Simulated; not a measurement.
## SrCl2 (Fm-3m): Bi_Cl, q = 0

Aim: the structure, spin and electronic states of Bi_Cl in SrCl2 (Fm-3m) with charge 0. The model is a cell of 48 host atoms with 1 Cl taken out and 1 Bi put in.

Method: plane-wave PAW DFT, PBE; relaxation and single points of a defect supercell.

## Step 1: The starting structure

The cell holds 48 atoms: 16 Sr, 31 Cl and 1 Bi. Its edges and angles: a = 12.192 Å, b = 12.192 Å, c = 12.192 Å, α = 109.5°, β = 109.5°, γ = 109.5°. It derives from SrCl2 (space group Fm-3m). Nearest the centre at fractional (0.500, 0.500, 0.250): Bi27 at 0.00 Å, Sr10 at 3.05 Å, Sr7 at 3.05 Å, Sr16 at 3.05 Å, Sr11 at 3.05 Å, Cl42 at 3.52 Å, Cl38 at 3.52 Å, Cl39 at 3.52 Å.

Screening for the image-charge correction: ε∞ = 2.88, ε0 = 8.52, computed on the host (DFPT, PBE).

The cell's shortest repeat is 12.2 Å.

Spin is on, and the cell's moment is fixed at 2 μB.

## Step 2: Relaxation, PBE

Random displacements of about 0.05 Å break the site symmetry at the start, so that the relaxation can reach a distorted minimum if there is one. Forces are taken at the zone centre alone. The moment is locked at 2 μB to get this spin state; other moments, where tried, are runs of their own.

q0_M2.relax/input.yaml

```yaml
crystal:
  lattice:
    - [-7.03877267, 7.03877267, 7.03877267]
    - [7.03877267, -7.03877267, 7.03877267]
    - [7.03877267, 7.03877267, -7.03877267]
  atoms:
    - { symbol: Sr, position: [0.0, 0.0, 0.0] }
    - { symbol: Sr, position: [0.0, 0.25, 0.75] }
    - { symbol: Sr, position: [0.0, 0.5, 0.5] }
    - { symbol: Sr, position: [0.0, 0.75, 0.25] }
    - { symbol: Sr, position: [0.25, 0.0, 0.75] }
    - { symbol: Sr, position: [0.25, 0.25, 0.5] }
    - { symbol: Sr, position: [0.25, 0.5, 0.25] }
    - { symbol: Sr, position: [0.25, 0.75, 0.0] }
    - { symbol: Sr, position: [0.5, 0.0, 0.5] }
    - { symbol: Sr, position: [0.5, 0.25, 0.25] }
    - { symbol: Sr, position: [0.5, 0.5, 0.0] }
    - { symbol: Sr, position: [0.5, 0.75, 0.75] }
    - { symbol: Sr, position: [0.75, 0.0, 0.25] }
    - { symbol: Sr, position: [0.75, 0.25, 0.0] }
    - { symbol: Sr, position: [0.75, 0.5, 0.75] }
    - { symbol: Sr, position: [0.75, 0.75, 0.5] }
    - { symbol: Cl, position: [0.0, 0.0, 0.25] }
    - { symbol: Cl, position: [0.0, 0.25, 0.0] }
    - { symbol: Cl, position: [0.0, 0.5, 0.75] }
    - { symbol: Cl, position: [0.0, 0.75, 0.5] }
    - { symbol: Cl, position: [0.25, 0.0, 0.0] }
    - { symbol: Cl, position: [0.25, 0.25, 0.75] }
    - { symbol: Cl, position: [0.25, 0.5, 0.5] }
    - { symbol: Cl, position: [0.25, 0.75, 0.25] }
    - { symbol: Cl, position: [0.5, 0.0, 0.75] }
    - { symbol: Cl, position: [0.5, 0.25, 0.5] }
    - { symbol: Cl, position: [0.5, 0.5, 0.25] }
    - { symbol: Cl, position: [0.5, 0.75, 0.0] }
    - { symbol: Cl, position: [0.75, 0.0, 0.5] }
    - { symbol: Cl, position: [0.75, 0.25, 0.25] }
    - { symbol: Cl, position: [0.75, 0.5, 0.0] }
    - { symbol: Cl, position: [0.75, 0.75, 0.75] }
    - { symbol: Cl, position: [0.0, 0.0, 0.75] }
    - { symbol: Cl, position: [0.0, 0.25, 0.5] }
    - { symbol: Cl, position: [0.0, 0.5, 0.25] }
    - { symbol: Cl, position: [0.0, 0.75, 0.0] }
    - { symbol: Cl, position: [0.25, 0.0, 0.5] }
    - { symbol: Cl, position: [0.25, 0.25, 0.25] }
    - { symbol: Cl, position: [0.25, 0.5, 0.0] }
    - { symbol: Cl, position: [0.25, 0.75, 0.75] }
    - { symbol: Cl, position: [0.5, 0.0, 0.25] }
    - { symbol: Cl, position: [0.5, 0.25, 0.0] }
    - { symbol: Cl, position: [0.5, 0.5, 0.75] }
    - { symbol: Cl, position: [0.5, 0.75, 0.5] }
    - { symbol: Cl, position: [0.75, 0.0, 0.0] }
    - { symbol: Cl, position: [0.75, 0.25, 0.75] }
    - { symbol: Cl, position: [0.75, 0.5, 0.5] }
    - { symbol: Cl, position: [0.75, 0.75, 0.25] }
  supercell: [1, 1, 1]
  defects: [{ substitution: { at: 26, symbol: Bi } }]
basis:
  ecutwfc: 420
  xc_grid: 2
hamiltonian:
  xc: pbe
kpoints:
  mp_grid: { grid: [1, 1, 1] }
magnetization:
  spin_polarized: true
  initial_magnetization: 2
  spin_locking: { lock_magnetization: hard }
scf:
  occupations: { method: fixed }
  max_iter: 100
output:
  forces: true
  charged_corrections: { epsilon: 2.88, static_epsilon: 8.52 }
relax:
  f_tol: 0.02
  max_steps: 80
  random_displacement: { amplitude: 0.05, seed: 3163 }
checkpoint:
  write: "../q0_M2.relax.run"
  compress: false
  write_wavefunctions: true
  write_every: 100000
```

Run with:

```console
> dft run input.yaml --threads 4 --pin off --max-ram 6594MiB --backend cpu --events-out ev --progress --plain --runs-dir out
```

Numbers of over 12 decimals in the logs are rounded to 6 here.

What it wrote:

```text
[... repeated set-up lines and file paths are left out, and long positions are rounded to six places ...]
Engine: dft, aarch64-unknown-linux-gnu
Pseudopotentials: kind: paw
Pseudopotential: Sr, paw, valence charge 10, recommended cutoff 420 eV (normal), Sr.paw
Pseudopotential: Cl, paw, valence charge 7, recommended cutoff 420 eV (normal), Cl.paw
Pseudopotential: Bi, paw, valence charge 15, recommended cutoff 420 eV (normal), Bi.paw
Functional definition: PBE
  parameter kappa = 0.804
  parameter beta = 0.066725
  exchange = pbe_x(kappa = kappa, mu = beta*pi^2/3)
  correlation = pbe_c(beta = beta)
Crystal: 48 atoms, lattice volume = 1394.925 Å³
Basis set: ecut = 420 eV, 27211 PW (Γ), exchange–correlation on 180×180×180 points (8 copies of the dense FFT grid, shifted against one another)
Bands: 245, of which v1, the nominal top of the filled ones, is band 196 counted from 1 (195 counted from 0)
Symmetry: 1 space group operations
k-points: 1
Non-local potential: Sr, projectors of the file, l = 0: 3, l = 1: 2, l = 2: 2
Non-local potential: Cl, projectors of the file, l = 0: 2, l = 1: 2, l = 2: 2
Non-local potential: Bi, projectors of the file, l = 0: 2, l = 1: 2, l = 2: 2, l = 3: 2
PAW form: soft (Blöchl's): semilocal exchange-correlation on the pseudo side does not see the compensation charge
PAW one-centre angular grid: Sr, 110 points (default); XC on 64 Gauss nodes
PAW one-centre angular grid: Cl, 110 points (default); XC on 64 Gauss nodes
PAW one-centre angular grid: Bi, 590 points (default); XC on 64 Gauss nodes
Initial density: superposition of atomic densities (chi_scale 0.1, normalization cell, long waves kept (reshape's long-wave potential 0.33 eV rms))
Starting moments: Σ|m| = 2 μB on 48 of 48 sites
Initial wavefunctions: pseudopotential atomic-orbital guess
Functional: x = pbe(κ = 0.804, μ = 0.219515), c = pbe(β = 0.066725)
SCF iter   1: F=—  HF=-102705.555765 eV  |F-HF|=—  |Δ(HF+E_count)|=         —  Δρ=2.39e-2 (↑2.16e-2 ↓2.39e-2)  dr2=8.61e1  dr2_m=1.04e-1  M=2.000 μB ∫|m|=2.045 μB  β_m=0.30  ethr=3.10e-3  ⟨swp⟩=10.0  Hψ=2418  notcnv=0  defer=90
preconditioner: auto → Resta (q_TF=auto, 2.208 Å⁻¹)  ε∞=3.7  [insulator: Δε(μ)=0.039 eV  Ē_g=9.711 eV  n_scr=248 (ndim 8)  ℏωp=15.8 eV  f_vac=0.016  ε∞_Penn≈3.7]
spin=Collinear: Resta preconditioning applied to the charge; magnetization (m = ρ↑ − ρ↓) channel mixes plain (no charge-response kernel on spin).
SCF iter   2: F=—  HF=-102689.329426 eV  |F-HF|=—  |Δ(HF+E_count)|=    1.62e1  Δρ=1.35e-2 (↑1.34e-2 ↓1.35e-2)  dr2=2.25e1  dr2_m=1.60e-1  M=2.000 μB ∫|m|=2.058 μB  β_m=0.44  ethr=3.10e-3  ⟨swp⟩=5.5  Hψ=904  notcnv=0  defer=92
SCF iter   3: F=—  HF=-102682.550793 eV  |F-HF|=—  |Δ(HF+E_count)|=    6.78e0  Δρ=6.42e-3 (↑5.24e-3 ↓6.42e-3)  dr2=4.04e0  dr2_m=7.30e-2  M=2.000 μB ∫|m|=2.115 μB  β_m=0.52  ethr=3.10e-3  ⟨swp⟩=4.5  Hψ=905  notcnv=0  defer=91
SCF iter   4: F=—  HF=-102681.634603 eV  |F-HF|=—  |Δ(HF+E_count)|=   9.16e-1  Δρ=3.56e-3 (↑2.55e-3 ↓3.56e-3)  dr2=8.55e-1  dr2_m=2.03e-2  M=2.000 μB ∫|m|=2.080 μB  β_m=0.61  ethr=1.03e-3  ⟨swp⟩=4.5  Hψ=1038  notcnv=0  defer=92
SCF iter   5: F=—  HF=-102681.613582 eV  |F-HF|=—  |Δ(HF+E_count)|=   2.10e-2  Δρ=1.47e-3 (↑1.24e-3 ↓1.47e-3)  dr2=1.50e-1  dr2_m=2.95e-3  M=2.000 μB ∫|m|=2.076 μB  β_m=0.74  ethr=2.18e-4  ⟨swp⟩=4.0  Hψ=610  notcnv=0  defer=93
SCF iter   6: F=—  HF=-102681.678825 eV  |F-HF|=—  |Δ(HF+E_count)|=   6.52e-2  Δρ=3.80e-4 (↑3.55e-4 ↓3.80e-4)  dr2=1.35e-2  dr2_m=1.52e-4  M=2.000 μB ∫|m|=2.068 μB  β_m=0.81  ethr=3.82e-5  ⟨swp⟩=4.5  Hψ=816  notcnv=0  defer=94
SCF iter   7: F=—  HF=-102681.697735 eV  |F-HF|=—  |Δ(HF+E_count)|=   1.89e-2  Δρ=1.74e-4 (↑1.39e-4 ↓1.74e-4)  dr2=2.22e-3  dr2_m=4.49e-5  M=2.000 μB ∫|m|=2.065 μB  β_m=0.90  ethr=3.44e-6  ⟨swp⟩=3.0  Hψ=603  notcnv=0  defer=94
SCF iter   8: F=—  HF=-102681.705490 eV  |F-HF|=—  |Δ(HF+E_count)|=   7.75e-3  Δρ=1.27e-4 (↑3.51e-5 ↓1.27e-4)  dr2=5.20e-4  dr2_m=5.04e-5  M=2.000 μB ∫|m|=2.063 μB  β_m=0.95  ethr=5.67e-7  ⟨swp⟩=2.5  Hψ=816  notcnv=0  defer=94
SCF iter   9: F=—  HF=-102681.705743 eV  |F-HF|=—  |Δ(HF+E_count)|=   2.53e-4  Δρ=9.89e-5 (↑1.34e-5 ↓9.89e-5)  dr2=2.90e-4  dr2_m=3.23e-5  M=2.000 μB ∫|m|=2.063 μB  β_m=0.98  ethr=1.33e-7  ⟨swp⟩=2.5  Hψ=909  notcnv=0  defer=94
SCF iter  10: F=—  HF=-102681.705799 eV  |F-HF|=—  |Δ(HF+E_count)|=   5.54e-5  Δρ=6.74e-5 (↑9.10e-6 ↓6.74e-5)  dr2=1.35e-4  dr2_m=1.53e-5  M=2.000 μB ∫|m|=2.062 μB  β_m=0.99  ethr=7.41e-8  ⟨swp⟩=3.0  Hψ=864  notcnv=0  defer=94
SCF iter  11: F=—  HF=-102681.705859 eV  |F-HF|=—  |Δ(HF+E_count)|=   6.04e-5  Δρ=3.10e-5 (↑9.19e-6 ↓3.10e-5)  dr2=2.90e-5  dr2_m=3.12e-6  M=2.000 μB ∫|m|=2.062 μB  β_m=0.99  ethr=3.44e-8  ⟨swp⟩=4.5  Hψ=1083  notcnv=0  defer=94
SCF iter  12: F=—  HF=-102681.705876 eV  |F-HF|=—  |Δ(HF+E_count)|=   1.70e-5  Δρ=2.72e-5 (↑5.46e-6 ↓2.72e-5)  dr2=2.01e-5  dr2_m=2.60e-6  M=2.000 μB ∫|m|=2.062 μB  β_m=1.00  ethr=2.55e-9  ⟨swp⟩=6.0  Hψ=1742  notcnv=0
SCF iter  13: F=—  HF=-102681.705888 eV  |F-HF|=—  |Δ(HF+E_count)|=   1.21e-5  Δρ=2.81e-5 (↑3.45e-6 ↓2.81e-5)  dr2=2.09e-5  dr2_m=2.81e-6  M=2.000 μB ∫|m|=2.062 μB  β_m=1.00  ethr=5.13e-9  ⟨swp⟩=3.5  Hψ=866  notcnv=0  defer=94
SCF iter  14: F=—  HF=-102681.705903 eV  |F-HF|=—  |Δ(HF+E_count)|=   1.45e-5  Δρ=2.87e-5 (↑3.31e-6 ↓2.87e-5)  dr2=2.14e-5  dr2_m=2.95e-6  M=2.000 μB ∫|m|=2.062 μB  β_m=0.21  ethr=5.13e-9  ⟨swp⟩=3.5  Hψ=1046  notcnv=0  defer=94
SCF iter  15: F=-102681.705928 eV  HF=-102681.705929 eV  |F-HF|=6.45e-7  |Δ(HF+E_count)|=   2.64e-5  Δρ=3.15e-5 (↑3.44e-6 ↓3.15e-5)  dr2=2.59e-5  dr2_m=3.53e-6  M=2.000 μB ∫|m|=2.062 μB  β_m=0.41  ethr=5.13e-9  ⟨swp⟩=4.0  Hψ=1157  notcnv=0  defer=94
SCF iter  16: F=-102681.705987 eV  HF=-102681.705988 eV  |F-HF|=9.20e-7  |Δ(HF+E_count)|=   5.95e-5  Δρ=3.72e-5 (↑3.90e-6 ↓3.72e-5)  dr2=3.61e-5  dr2_m=4.91e-6  M=2.000 μB ∫|m|=2.062 μB  β_m=0.61  ethr=5.13e-9  ⟨swp⟩=5.0  Hψ=1446  notcnv=0  defer=94
SCF iter  17: F=-102681.706098 eV  HF=-102681.706127 eV  |F-HF|=2.87e-5  |Δ(HF+E_count)|=   1.39e-4  Δρ=7.95e-5 (↑5.96e-6 ↓7.95e-5)  dr2=1.66e-4  dr2_m=2.07e-5  M=2.000 μB ∫|m|=2.063 μB  β_m=0.77  ethr=5.13e-9  ⟨swp⟩=5.5  Hψ=1546  notcnv=0  defer=94
SCF iter  18: F=-102681.706147 eV  HF=-102681.706443 eV  |F-HF|=2.96e-4  |Δ(HF+E_count)|=   3.16e-4  Δρ=2.12e-4 (↑7.90e-6 ↓2.12e-4)  dr2=1.19e-3  dr2_m=1.44e-4  M=2.000 μB ∫|m|=2.066 μB  β_m=0.76  ethr=5.13e-9  ⟨swp⟩=6.5  Hψ=1760  notcnv=0  defer=94  recentre
[...]
SCF iter  29: F=-102681.707122 eV  HF=-102681.707127 eV  |F-HF|=4.92e-6  |Δ(HF+E_count)|=   5.12e-5  Δρ=3.21e-5 (↑1.45e-6 ↓3.21e-5)  dr2=2.81e-5  dr2_m=3.32e-6  M=2.000 μB ∫|m|=2.064 μB  β_m=0.93  ethr=5.13e-9  ⟨swp⟩=5.5  Hψ=1737  notcnv=0  defer=94
SCF iter  30: F=-102681.707141 eV  HF=-102681.707142 eV  |F-HF|=7.35e-7  |Δ(HF+E_count)|=   1.43e-5  Δρ=7.13e-6 (↑2.18e-6 ↓7.13e-6)  dr2=1.79e-6  dr2_m=1.48e-7  M=2.000 μB ∫|m|=2.063 μB  β_m=0.88  ethr=2.55e-9  ⟨swp⟩=3.0  Hψ=2168  notcnv=0
SCF iter  31: F=-102681.707142 eV  HF=-102681.707142 eV  |F-HF|=2.88e-8  |Δ(HF+E_count)|=  4.22e-10  Δρ=2.53e-6 (↑5.53e-7 ↓2.53e-6)  dr2=1.53e-7  dr2_m=1.98e-8  M=2.000 μB ∫|m|=2.063 μB  ethr=4.56e-10  ⟨swp⟩=5.5  Hψ=1565  notcnv=0
at 9 of the mixer's solves, the last at iteration 26, it left a direction of its history that read negative out of its fit and stepped the other way along it
SCF 1 converged in 31 iterations: F = -102681.707142 eV  dr2 = 1.53e-7
  greatest PAW one-centre occupation: 0.987 electrons in one spin orbital (limit 2), on the Bi atom at site 26 (counted from 0), in its partial waves of l = 2
relax step   1: F+E_penalty+E_count = -102681.70714159 eV  Δ(F+E_penalty+E_count) = +0.000e0 eV  max|allowed force component| = 1.100e0 eV/Å  Δτ_max = 0.0000 Å  (31 SCF iters, dr2 threshold 1.00e-5 eV, accepted)
[... the SCF cycles and remarks between the steps are left out from here to the last step ...]
relax step   2: F+E_penalty+E_count = -102682.40362926 eV  Δ(F+E_penalty+E_count) = -6.965e-1 eV  max|allowed force component| = 4.292e-1 eV/Å  Δτ_max = 0.1949 Å  (9 SCF iters, dr2 threshold 7.56e-5 eV, accepted)
relax step   3: F+E_penalty+E_count = -102682.63729175 eV  Δ(F+E_penalty+E_count) = -2.337e-1 eV  max|allowed force component| = 1.290e-1 eV/Å  Δτ_max = 0.2000 Å  (8 SCF iters, dr2 threshold 1.15e-5 eV, accepted)
relax step   4: F+E_penalty+E_count = -102682.66828862 eV  Δ(F+E_penalty+E_count) = -3.100e-2 eV  max|allowed force component| = 4.557e-2 eV/Å  Δτ_max = 0.0404 Å  (8 SCF iters, dr2 threshold 1.51e-6 eV, accepted)
relax step   5: F+E_penalty+E_count = -102682.67638123 eV  Δ(F+E_penalty+E_count) = -8.093e-3 eV  max|allowed force component| = 4.806e-2 eV/Å  Δτ_max = 0.0420 Å  (8 SCF iters, accepted)
relax step   6: F+E_penalty+E_count = -102682.67650758 eV  Δ(F+E_penalty+E_count) = -1.264e-4 eV  max|allowed force component| = 3.335e-2 eV/Å  Δτ_max = 0.0339 Å  (8 SCF iters, accepted)
relax step   7: F+E_penalty+E_count = -102682.67811191 eV  Δ(F+E_penalty+E_count) = -1.604e-3 eV  max|allowed force component| = 4.957e-3 eV/Å  Δτ_max = 0.0135 Å  (6 SCF iters, dr2 threshold 5.36e-7 eV, accepted)
iter 1 solved again at ethr=7.25e-12 eV; its pass at ethr=3.10e-3 eV (dr2=2.84e-8 eV) is discarded
SCF iter   1: F=—  HF=-102682.678112 eV  |F-HF|=—  |Δ(HF+E_count)|=         —  Δρ=6.82e-7 (↑5.16e-7 ↓6.82e-7)  dr2=2.83e-8  dr2_m=1.16e-9  M=2.000 μB ∫|m|=2.049 μB  β_m=0.30  ethr=7.25e-12  ⟨swp⟩=1.0  Hψ=1232  notcnv=0  defer=88
iter 2 did not close the SCF: its close was put off for a magnetic moment that had not settled (scf_convergence_deferred on its scf_iter line)
SCF iter   2: F=-102682.678112 eV  HF=-102682.678112 eV  |F-HF|=1.98e-8  |Δ(HF+E_count)|=   1.06e-8  Δρ=5.75e-7 (↑3.71e-7 ↓5.75e-7)  dr2=1.71e-8  dr2_m=1.00e-9  M=2.000 μB ∫|m|=2.049 μB  β_m=0.65  ethr=7.21e-12  ⟨swp⟩=3.0  Hψ=1050  notcnv=0
SCF iter   3: F=-102682.678112 eV  HF=-102682.678112 eV  |F-HF|=2.15e-9  |Δ(HF+E_count)|=   2.49e-8  Δρ=2.76e-7 (↑1.01e-7 ↓2.76e-7)  dr2=2.70e-9  dr2_m=2.92e-10  M=2.000 μB ∫|m|=2.049 μB  ethr=4.37e-12  ⟨swp⟩=1.5  Hψ=1358  notcnv=0
SCF 8 converged in 3 iterations: F = -102682.678112 eV  dr2 = 2.70e-9
relax step   8: F+E_penalty+E_count = -102682.67811192 eV  Δ(F+E_penalty+E_count) = -1.310e-8 eV  max|allowed force component| = 4.962e-3 eV/Å  Δτ_max = 0.0000 Å  (3 SCF iters, accepted)
NSCF: frozen V_eff on 1 k-points
the band table was solved once a step of the walk had ended and its energy, with any forces and stress, was formed, with the checks that follow a solve (2622 applications of the Hamiltonian). They found nothing against the state; [...]
SCF converged after 3 iterations
Magnetization: 2.0000 μB (197.0000 up, 195.0000 down)
Absolute magnetization: 2.0621 μB (∫|ρ↑−ρ↓|, with the PAW one-centre terms)
Spin contamination: 0.0041 ħ² per cell (⟨S²⟩ above its minimum at these occupations)
Per-site moments (μB) at R_I (Å): [(0.000978507, 1.238980), (-2.2747378330971732e-5, 1.208086), (-3.0126601518961305e-5, 1.209058), [... 45 left out ...]
Free energy (F): -102682.678112 eV
Harris-Foulkes:  -102682.678112 eV  (|F-HF|=2.15e-9)
Internal energy: -102682.678112 eV  (E = F + TS)
E sigma→0 (E₀):  -102682.678112 eV
Fermi energy:    5.945130 (↑ 5.502958, ↓ 5.945130) eV
--- Per-component energies (eV) ---
  E_band       = -2512.867952
  E_kinetic    = 9236.863056
  E_local      = -20622.691816  (includes V_loc(G=0)·N_el)
  E_nonlocal   = 4669.901561
  E_hartree    = 5795.531342
  E_xc         = -6266.389903
  E_vxc        = -6546.633413  (∫ρ·V_xc dr)
  E_paw        = -74217.421264  (= ΣΔE_a)
  E_vpaw       = -841.372431  (= ΣTr[D̂ρ^β])
  E_aug_tail   = 0.002335  (compensation charges beyond the density's cutoff)
  E_ewald      = -21278.473423
  E_smearing   = -0.000000  (= −TS)
  E_closure    = -0.000000  (closes the sum)
  Σ components = -102682.678112   (vs F -102682.678112, Δ=0.00e0)
--- Forces (eV/Å), atoms counted from 1 ---
  atom   1  Sr    -0.00022253     0.00143943     0.00048757
  atom   2  Sr    -0.00383089    -0.00155120    -0.00139459
  [... 4 atoms left out ...]
  atom   7  Sr     0.00113354     0.00100273    -0.00041442
  [... 2 atoms left out ...]
  atom  10  Sr    -0.00042765     0.00106012     0.00128245
  atom  11  Sr    -0.00117321     0.00153743     0.00032012
  [... 4 atoms left out ...]
  atom  16  Sr     0.00062131    -0.00007064    -0.00190727
  [... 10 atoms left out ...]
  atom  27  Bi    -0.00055669    -0.00082940    -0.00468410
  [... 10 atoms left out ...]
  atom  38  Cl     0.00082543    -0.00011877    -0.00167410
  atom  39  Cl     0.00040525     0.00048815     0.00179517
  [... 2 atoms left out ...]
  atom  42  Cl     0.00260392    -0.00053084     0.00138318
  [... 1 atom left out ...]
  atom  44  Cl    -0.00356793     0.00049877     0.00089507
  [... 2 atoms left out ...]
  atom  47  Cl     0.00029820    -0.00203143     0.00172443
  [... 1 atom left out ...]
  max |Σ_I F_I| component: 4.35e-5 eV/Å
--- Band table (eV) ---
  k-point 0 ↑: bands = ["-29.8808", "-29.8798", "-29.8793", "-29.8789", [... 237 left out ...] "10.3371", "10.5926", "10.5941", "10.5945"]
  k-point 0 ↓: bands = ["-29.8802", "-29.8792", "-29.8787", "-29.8783", [... 237 left out ...] "10.3734", "10.6068", "10.6111", "10.6112"]
--- Relaxed structure (8 steps of the walk, 8 accepted, 0 SCFs on fresh bases) ---
  F+E_penalty+E_count = -102682.67811192 eV   max|allowed force component| = 4.962e-3 eV/Å
  atoms:
    - { symbol: Sr, position: [0.003968, 0.003602, 0.005850] }
    - { symbol: Sr, position: [-0.000769, 0.252563, 0.749840] }
    [... 4 atoms left out ...]
    - { symbol: Sr, position: [0.224558, 0.499406, 0.241069] }
    [... 2 atoms left out ...]
    - { symbol: Sr, position: [0.508167, 0.233423, 0.258770] }
    - { symbol: Sr, position: [0.490341, 0.499284, -0.025637] }
    [... 4 atoms left out ...]
    - { symbol: Sr, position: [0.775242, 0.766397, 0.525844] }
    [... 10 atoms left out ...]
    - { symbol: Bi, position: [0.500911, 0.501064, 0.250397] }
    [... 10 atoms left out ...]
    - { symbol: Cl, position: [0.251351, 0.251245, 0.249859] }
    - { symbol: Cl, position: [0.235871, 0.499161, -0.013262] }
    [... 2 atoms left out ...]
    - { symbol: Cl, position: [0.499257, 0.250500, 0.001316] }
    [... 1 atom left out ...]
    - { symbol: Cl, position: [0.499174, 0.748339, 0.498910] }
    [... 2 atoms left out ...]
    - { symbol: Cl, position: [0.762575, 0.498929, 0.513290] }
    [... 1 atom left out ...]
```

It took 2.8 min on 4 threads of Arm Neoverse V2, shared host; peak memory 2.4 GiB; 11 min of CPU time.

The steps of the relaxation:

```csv
step,energy less that of the first step (eV),largest force component (eV/Å)
1,0.0000,1.0998
2,-0.6965,0.4292
3,-0.9302,0.1290
4,-0.9611,0.0456
5,-0.9692,0.0481
6,-0.9694,0.0334
7,-0.9710,0.0050
8,-0.9710,0.0050
```

The atoms that moved most (Å, from the sites as typed, ahead of the random displacement, the mean shift of all atoms taken out):

```csv
atom,dx,dy,dz,length
Sr16,0.119,0.244,0.117,0.296
Sr11,-0.118,-0.244,0.114,0.293
Sr7,0.112,-0.238,-0.114,0.287
Sr10,-0.113,0.236,-0.115,0.285
Cl33,0.100,0.137,0.101,0.198
Cl43,-0.099,-0.135,0.101,0.195
Cl41,-0.096,0.134,-0.095,0.191
Cl35,0.097,-0.133,-0.095,0.190
```

The largest force component ends at 0.0050 eV/Å, within the tolerance of 0.02 eV/Å. The energy fell by 0.97 eV, counted from the randomly displaced start.

Neighbours of Bi27 at the end:

```csv
atom,distance (Å)
Sr16,3.314
Sr11,3.317
Sr7,3.326
Sr10,3.328
Cl48,3.493
Cl44,3.502
Cl42,3.505
Cl38,3.511
```

(Continued in part 2 of 2.)

[Logs are printed without paths, hosts, clocks, repeated set-up lines and the standing remarks that a program may print on its own settings, such as how far it seeks lower states.]

[Hosts, paths, dates, database ids (printed as entryN), source tags and the programs' standing remarks are cut or masked in the printed files.]

[A defect's name tells the site on which it was built; relaxed atoms can leave that site.]

[For some hosts the program warned that the k-mesh of the response run may be too coarse for force constants and the static dielectric constant; such warnings are not shown here.]
